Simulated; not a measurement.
# Charge state −1 of Y_Mg in MgF2 (P4_2/mnm), part 2 of 2

Aim: the structure, spin and electronic states of Y_Mg in MgF2 (P4_2/mnm) with charge −1. The model is a cell of 72 host atoms with 1 Mg taken out and 1 Y put in.

Plane-wave PAW DFT, PBEsol; relaxation and single points of a defect supercell at fixed charge in a uniform background.

So far: Set-up; Relaxation, PBEsol.

## Step 3: Single point on the relaxed structure

Level of this step: plane-wave PAW DFT, PBEsol; single point of a charged defect supercell on the structure relaxed with PBEsol; PAW set soft_1.

Defect states can disperse in a cell of this size, so the energy is taken again at a 2×2×2 shifted mesh, on the relaxed structure. This run also reports how far each state near the gap is spread, and the spin density at the nuclei.

The sampling is now a 2×2×2 shifted mesh.

Contents of qm1_M2.point/input.yaml:

```yaml
crystal:
  checkpoint: "../qm1_M2.relax.run"
  host: checkpoint
total_charge: -1
basis:
  ecutwfc: 420
  xc_grid: 2
hamiltonian:
  xc: pbesol
  pseudopotentials: { kind: paw, paw: { folder: soft_1 }, xc_functional: pbe }
kpoints:
  mp_grid: { grid: [2, 2, 2], shift: [0.5, 0.5, 0.5] }
magnetization:
  spin_polarized: true
  initial_magnetization: 2
  spin_locking: { lock_magnetization: hard }
scf:
  occupations: { method: fermi_dirac, width: 0.01 }
  max_iter: 60
output:
  forces: true
  eigenvalues: true
  charged_corrections:
    epsilon: [2.03, 2.03, 2.06]
    static_epsilon: [5.73, 5.73, 4.84]
    defect_position: [0.5, 0.5, 0.666667]
  eigenstates: { localisation: true }
  populations: true
  efg: {}
checkpoint:
  read: "../qm1_M2.relax.run"
  write: "../qm1_M2.point.run"
  compress: false
  write_wavefunctions: false
  write_every: 100000
```

Started as:

```
> dft run input.yaml --threads 4 --pin off --max-ram 7536MiB --backend cpu --events-out ev --progress --plain --runs-dir out
```

Numbers of over 12 decimals in the logs are rounded to 6 here.

What it wrote:

```text
[...]
crystal.checkpoint: the structure is that of <dir>, a `relax` run, at its step 6: its result, under pbesol at a charge of -1 e; 72 atoms read, 0 with a starting moment; crystal.structure_sha256 for this input is
Y: output.efg is read without spin–orbit coupling, which moves field gradients at and beside such atoms by some per cent and up to a factor of two; PAW files take it under magnetization.noncollinear and magnetization.spin_orbit
[...]
Crystal: 72 atoms, lattice volume = 791.292 Å³
Basis set: ecut = 420 eV, 15483 PW (Γ), exchange–correlation on 128×128×128 points (8 copies of the dense FFT grid, shifted against one another)
Bands: 362, of which v1, the nominal top of the filled ones, is band 289 counted from 1 (288 counted from 0)
Symmetry: 1 space group operations
[...]
k-points: 4 of 8 (time reversal used)
[...]
Stability of the state it starts from, as read at its close in the collinear treatment: not read negative (Ritz values of 1 − χ₀K, real part plus size of imaginary part, from 0.75 to 0.99, by its mixing steps under no symmetry); [...]
Starting moments: Σ|m| = 2 μB on 72 of 72 sites; this step starts from the density that it was given
[...]
iter 1 solved again at ethr=3.13e-7 eV; its pass at ethr=3.10e-3 eV (dr2=1.81e-3 eV) is discarded
[...]
SCF iter   7: F=-86301.692095 eV  HF=-86301.692095 eV  |F-HF|=1.22e-8  |Δ(HF+E_count)|=   5.81e-9  Δρ=1.00e-6 (↑1.00e-6 ↓9.81e-7)  dr2=1.78e-8  dr2_m=1.52e-10  M=2.000 μB ∫|m|=2.031 μB  ethr=8.29e-12  ⟨swp⟩=3.0  Hψ=6802  notcnv=0
SCF 1 converged in 7 iterations: F = -86301.692095 eV  dr2 = 1.78e-8
[...]
SCF converged after 7 iterations
[...]
Magnetization: 2.0000 μB (290.0000 up, 288.0000 down)
Absolute magnetization: 2.0331 μB (∫|ρ↑−ρ↓|, with the PAW one-centre terms)
[...]
Per-site moments (μB) at R_I (Å): [(0.00417379, 0.819719), (0.00393274, 0.813006), (0.00266302, 0.821293), [... 69 left out ...]
Free energy (F): -86301.692095 eV
[...]
Internal energy: -86301.692095 eV  (E = F + TS)
E sigma→0 (E₀):  -86301.692095 eV
Fermi energy:    10.141386 (↑ 10.640161, ↓ 6.163348) eV
[...]
--- Forces (eV/Å), atoms counted from 1 ---
  atom   1  Mg    -0.00227280    -0.00511253    -0.00256609
  atom   2  Mg    -0.00364033    -0.00098874    -0.00522851
  [... 12 atoms left out ...]
  atom  15  F      0.00623521     0.00572676     0.00773276
  [... 12 atoms left out ...]
  atom  28  F      0.02254060    -0.02181395    -0.00224940
  [... 5 atoms left out ...]
  atom  34  F      0.02687347    -0.03028458     0.00463022
  [... 13 atoms left out ...]
  atom  48  F     -0.02192965     0.02953713    -0.00493799
  [... 4 atoms left out ...]
  atom  53  F     -0.00711857    -0.01770233    -0.00263871
  atom  54  F     -0.02699583     0.02702660     0.00448046
  [... 1 atom left out ...]
  atom  56  Mg     0.00757226     0.00534041     0.01035698
  [... 5 atoms left out ...]
  atom  62  Mg     0.00346053    -0.00185649    -0.00601153
  [... 5 atoms left out ...]
  atom  68  Y      0.00246367    -0.00570149     0.00131407
  [... 2 atoms left out ...]
  atom  71  F     -0.00650248    -0.00433268    -0.00741891
  [... 1 atom left out ...]
  max |Σ_I F_I| component: 2.75e-6 eV/Å
--- PAW observables at the nuclei: V_zz in 10²¹ V/m², potentials from the cell's mean, atoms counted from 1 ---
  [... 28 lines on atoms farther from the defect left out ...]
  atom  15  F  V_zz =    -3.681688   η = 0.6571   by run symmetry: allowed
            electrostatic potential = -735.420303 V   contact ρ = 3115.484940 e/Å³   contact ρ_s (e/Å³): all electrons +0.475488, valence +0.484877
  [... 24 lines on atoms farther from the defect left out ...]
  atom  28  F  V_zz =    +3.486659   η = 0.8401   by run symmetry: allowed
[...]
atom  34  F  V_zz =    +3.492465   η = 0.8368   by run symmetry: allowed
[...]
atom  48  F  V_zz =    +3.542826   η = 0.8401   by run symmetry: allowed
[...]
atom  53  F  V_zz =    -4.782760   η = 0.3184   by run symmetry: allowed
[...]
atom  54  F  V_zz =    +3.546044   η = 0.8377   by run symmetry: allowed
[...]
atom  56  Mg V_zz =    +0.774784   η = 0.2413   by run symmetry: allowed
[...]
atom  62  Mg V_zz =    +0.778025   η = 0.2384   by run symmetry: allowed
[...]
atom  68  Y  V_zz =    -3.059562   η = 0.7325   by run symmetry: allowed
[...]
atom  71  F  V_zz =    -3.677494   η = 0.6572   by run symmetry: allowed
[...]
F Makov-Payne    = n/a  (the rows are of the electrons' constant alone; dft place-levels tells what screens the charge)
[...]
--- Band table (eV; the first three rows and the last of 8) ---
[...]
[... further k-points left out ...]
--- Löwdin populations: 72 sites ---
  site symbol       q [e]    m [muB]
     0     Mg      8.3803     0.0355
     1     Mg      8.3788     0.0348
  [... 12 atoms left out ...]
    14      F      7.6299     0.0014
  [... 12 atoms left out ...]
    27      F      7.6614     0.0132
  [... 5 atoms left out ...]
    33      F      7.6615     0.0132
  [... 13 atoms left out ...]
    47      F      7.6620     0.0129
  [... 4 atoms left out ...]
    52      F      7.7741     0.0090
    53      F      7.6622     0.0129
  [... 1 atom left out ...]
    55     Mg      8.3665     0.0290
  [... 5 atoms left out ...]
    61     Mg      8.3665     0.0290
  [... 5 atoms left out ...]
    67      Y     10.2569     0.9064
  [... 2 atoms left out ...]
    70      F      7.6299     0.0014
  [... 1 atom left out ...]
  spilling = 0.004266 (of n_electrons = 578.000000)
```

It took 3 min on 4 threads of Arm Neoverse V2, shared host; peak memory 5.3 GiB; 12 min of CPU time.

The column dr2 measures how far the density is from self-consistency, as an energy; F and HF (Harris–Foulkes) agree once it is small.

Under PBEsol at a 2×2×2 shifted mesh the largest force component on this structure is 0.03 eV/Å.

States next to the filling edge at the first k-point, on the run's own zero (eigenstates.tsv). The participation number counts the atoms that a state is spread over, of 72; bands count from 0.

| spin | band | energy (eV) | occupation | participation | largest share on | share |
| --- | --- | --- | --- | --- | --- | --- |
| down | 282 | 2.096 | 1.00 | 30.5 | F29 | 0.06 |
| down | 283 | 2.105 | 1.00 | 31.3 | F23 | 0.05 |
| down | 284 | 2.137 | 1.00 | 19.8 | F9 | 0.11 |
| down | 285 | 2.161 | 1.00 | 38.5 | F65 | 0.05 |
| down | 286 | 2.198 | 1.00 | 23.7 | F21 | 0.07 |
| down | 287 | 2.371 | 1.00 | 41.1 | F60 | 0.04 |
| down | 288 | 9.954 | 0.00 | 69.4 | F35 | 0.02 |
| down | 289 | 11.153 | 0.00 | 28.8 | Y68 | 0.14 |
| down | 290 | 11.175 | 0.00 | 53.2 | F53 | 0.04 |
| down | 291 | 11.231 | 0.00 | 54.1 | Y68 | 0.04 |
| down | 292 | 11.283 | 0.00 | 3.1 | Y68 | 0.55 |
| up | 284 | 2.128 | 1.00 | 20.1 | F9 | 0.11 |
| up | 285 | 2.149 | 1.00 | 37.7 | F65 | 0.05 |
| up | 286 | 2.188 | 1.00 | 23.2 | F21 | 0.07 |
| up | 287 | 2.362 | 1.00 | 40.9 | F60 | 0.04 |
| up | 288 | 9.696 | 1.00 | 25.8 | Y68 | 0.16 |
| up | 289 | 10.329 | 1.00 | 6.7 | Y68 | 0.37 |
| up | 290 | 10.961 | 0.00 | 6.2 | Y68 | 0.38 |
| up | 291 | 11.034 | 0.00 | 3.0 | Y68 | 0.56 |
| up | 292 | 11.119 | 0.00 | 17.7 | Y68 | 0.21 |
| up | 293 | 11.137 | 0.00 | 49.5 | Y68 | 0.07 |
| up | 294 | 11.290 | 0.00 | 55.0 | Y68 | 0.07 |

Under PBEsol at the first k-point of a 2×2×2 shifted mesh, the highest filled state is spin up, spread over 7 of 72 atoms, and the lowest empty one, 0.37 eV below it, is spin down, spread over 69 of 72 atoms.

Löwdin populations of the atoms near the centre, and their excess over far atoms of the same element, which can also hold differences between inequivalent host sites (the log counts sites from 0):

| atom | distance from the centre (Å) | electrons | excess |
| --- | --- | --- | --- |
| Y68 | 0.01 | 10.257 | - |
| F71 | 2.15 | 7.630 | -0.150 |
| F15 | 2.16 | 7.630 | -0.150 |
| F48 | 2.25 | 7.662 | -0.118 |
| F54 | 2.25 | 7.662 | -0.118 |
| F28 | 2.26 | 7.661 | -0.119 |
| F34 | 2.27 | 7.662 | -0.119 |
| Mg62 | 3.16 | 8.367 | -0.011 |

The largest moments in the atoms' spheres: Y68 0.23, F28 0.01, F34 0.01, F48 0.01, F54 0.01, F35 0.01 μB.

Isotropic hyperfine couplings from the contact spin densities (Fermi contact term with core polarisation, no dipolar part), the largest:

| atom | isotope | distance from the centre (Å) | contact spin density (e/Å³) | A (MHz) |
| --- | --- | --- | --- | --- |
| F35 | 19F | 3.57 | 0.829 | 258.4 |
| F33 | 19F | 3.55 | 0.813 | 253.4 |
| F51 | 19F | 3.55 | 0.790 | 246.3 |
| F53 | 19F | 3.54 | 0.772 | 240.7 |
| F11 | 19F | 5.54 | 0.553 | 172.4 |
| F5 | 19F | 5.54 | 0.551 | 171.9 |
| F57 | 19F | 5.53 | 0.550 | 171.5 |
| F63 | 19F | 5.52 | 0.549 | 171.3 |
| F34 | 19F | 2.27 | 0.544 | 169.6 |
| F28 | 19F | 2.26 | 0.544 | 169.6 |

From the caveats of place-levels on the PBEsol run of this state at a 2×2×2 shifted mesh, each cut to its opening words:

- charge −1 (2 μB): it parts from the run at its places by a charge that spreads by about 3 Å along one vector (1.6 Å or more is wide), by its potential at epsilon [2.03, 2.03, [...]
- charge −1 (2 μB): its displacements don't fall off away from the defect: farther atoms stand 0.013 Å off the host's places
- charge −1 (2 μB): its moments are held at its close (magnetization.spin_locking), by a field of 0.188 eV a Bohr magneton, and its energy and levels are of the state that this [...]

## Step 4: Outcome

```json
{"charge": "−1", "total moment": "2.00 μB, locked in the input", "energy over the lowest state of this charge, uncorrected": "0.34 eV", "energy gained in the first finished relaxation of this state as set up": "3.19 eV, from the randomly displaced start", "largest displacement from the ideal sites": "0.28 Å", "neighbours of Y68": "F 2.15, F 2.15, F 2.25, F 2.25, F 2.26, F 2.26 Å", "move of Y68 off its site": "0.01 Å", "highest filled state at the first k-point": "spin up, spread over 7 of 72 atoms", "lowest empty state at the first k-point": "0.37 eV below it, spin down, spread over 69 of 72 atoms"}
```

What this shows: At charge −1 the cell relaxes by 3.19 eV from its start (a figure that depends in part on that start) in its first finished relaxation; after the last one (PBEsol) atoms stand up to 0.28 Å from the ideal sites; at the first k-point the highest filled state is spread over 7 of 72 atoms and the lowest empty one lies 0.37 eV below it. place-levels (PBEsol) holds charge −1 at 0 μB (lowest) and 2 μB (0.38 eV over the lowest), and puts (0/−1) at 6.99 eV (with band filling) above the valence top, with a gap of 6.89 eV. Another run of this charge, with another spin or start, lies 0.34 eV lower under PBEsol at a 2×2×2 shifted mesh, so this is not the ground state. The energy fell by 3.189 eV from the randomly displaced start; against the sites as typed, F28 ends farthest off, by 0.28 Å, once the mean shift is taken out. Under PBEsol the spin or a carrier reads as spread out; as far as it is, those hyperfine couplings shrink as the cell grows and aren't those of a centre alone. Limits: PBEsol makes the gap too small and tends to spread out bound carriers.

[Logs are printed without paths, hosts, clocks, repeated set-up lines and the standing remarks that a program may print on its own settings, such as how far it seeks lower states.]

[Hosts, paths, dates, database ids (printed as entryN), source tags and the programs' standing remarks are cut or masked in the printed files.]

[A defect's name tells the site on which it was built; relaxed atoms can leave that site.]

[For some hosts the program warned that the k-mesh of the response run may be too coarse for force constants and the static dielectric constant; such warnings are not shown here.]
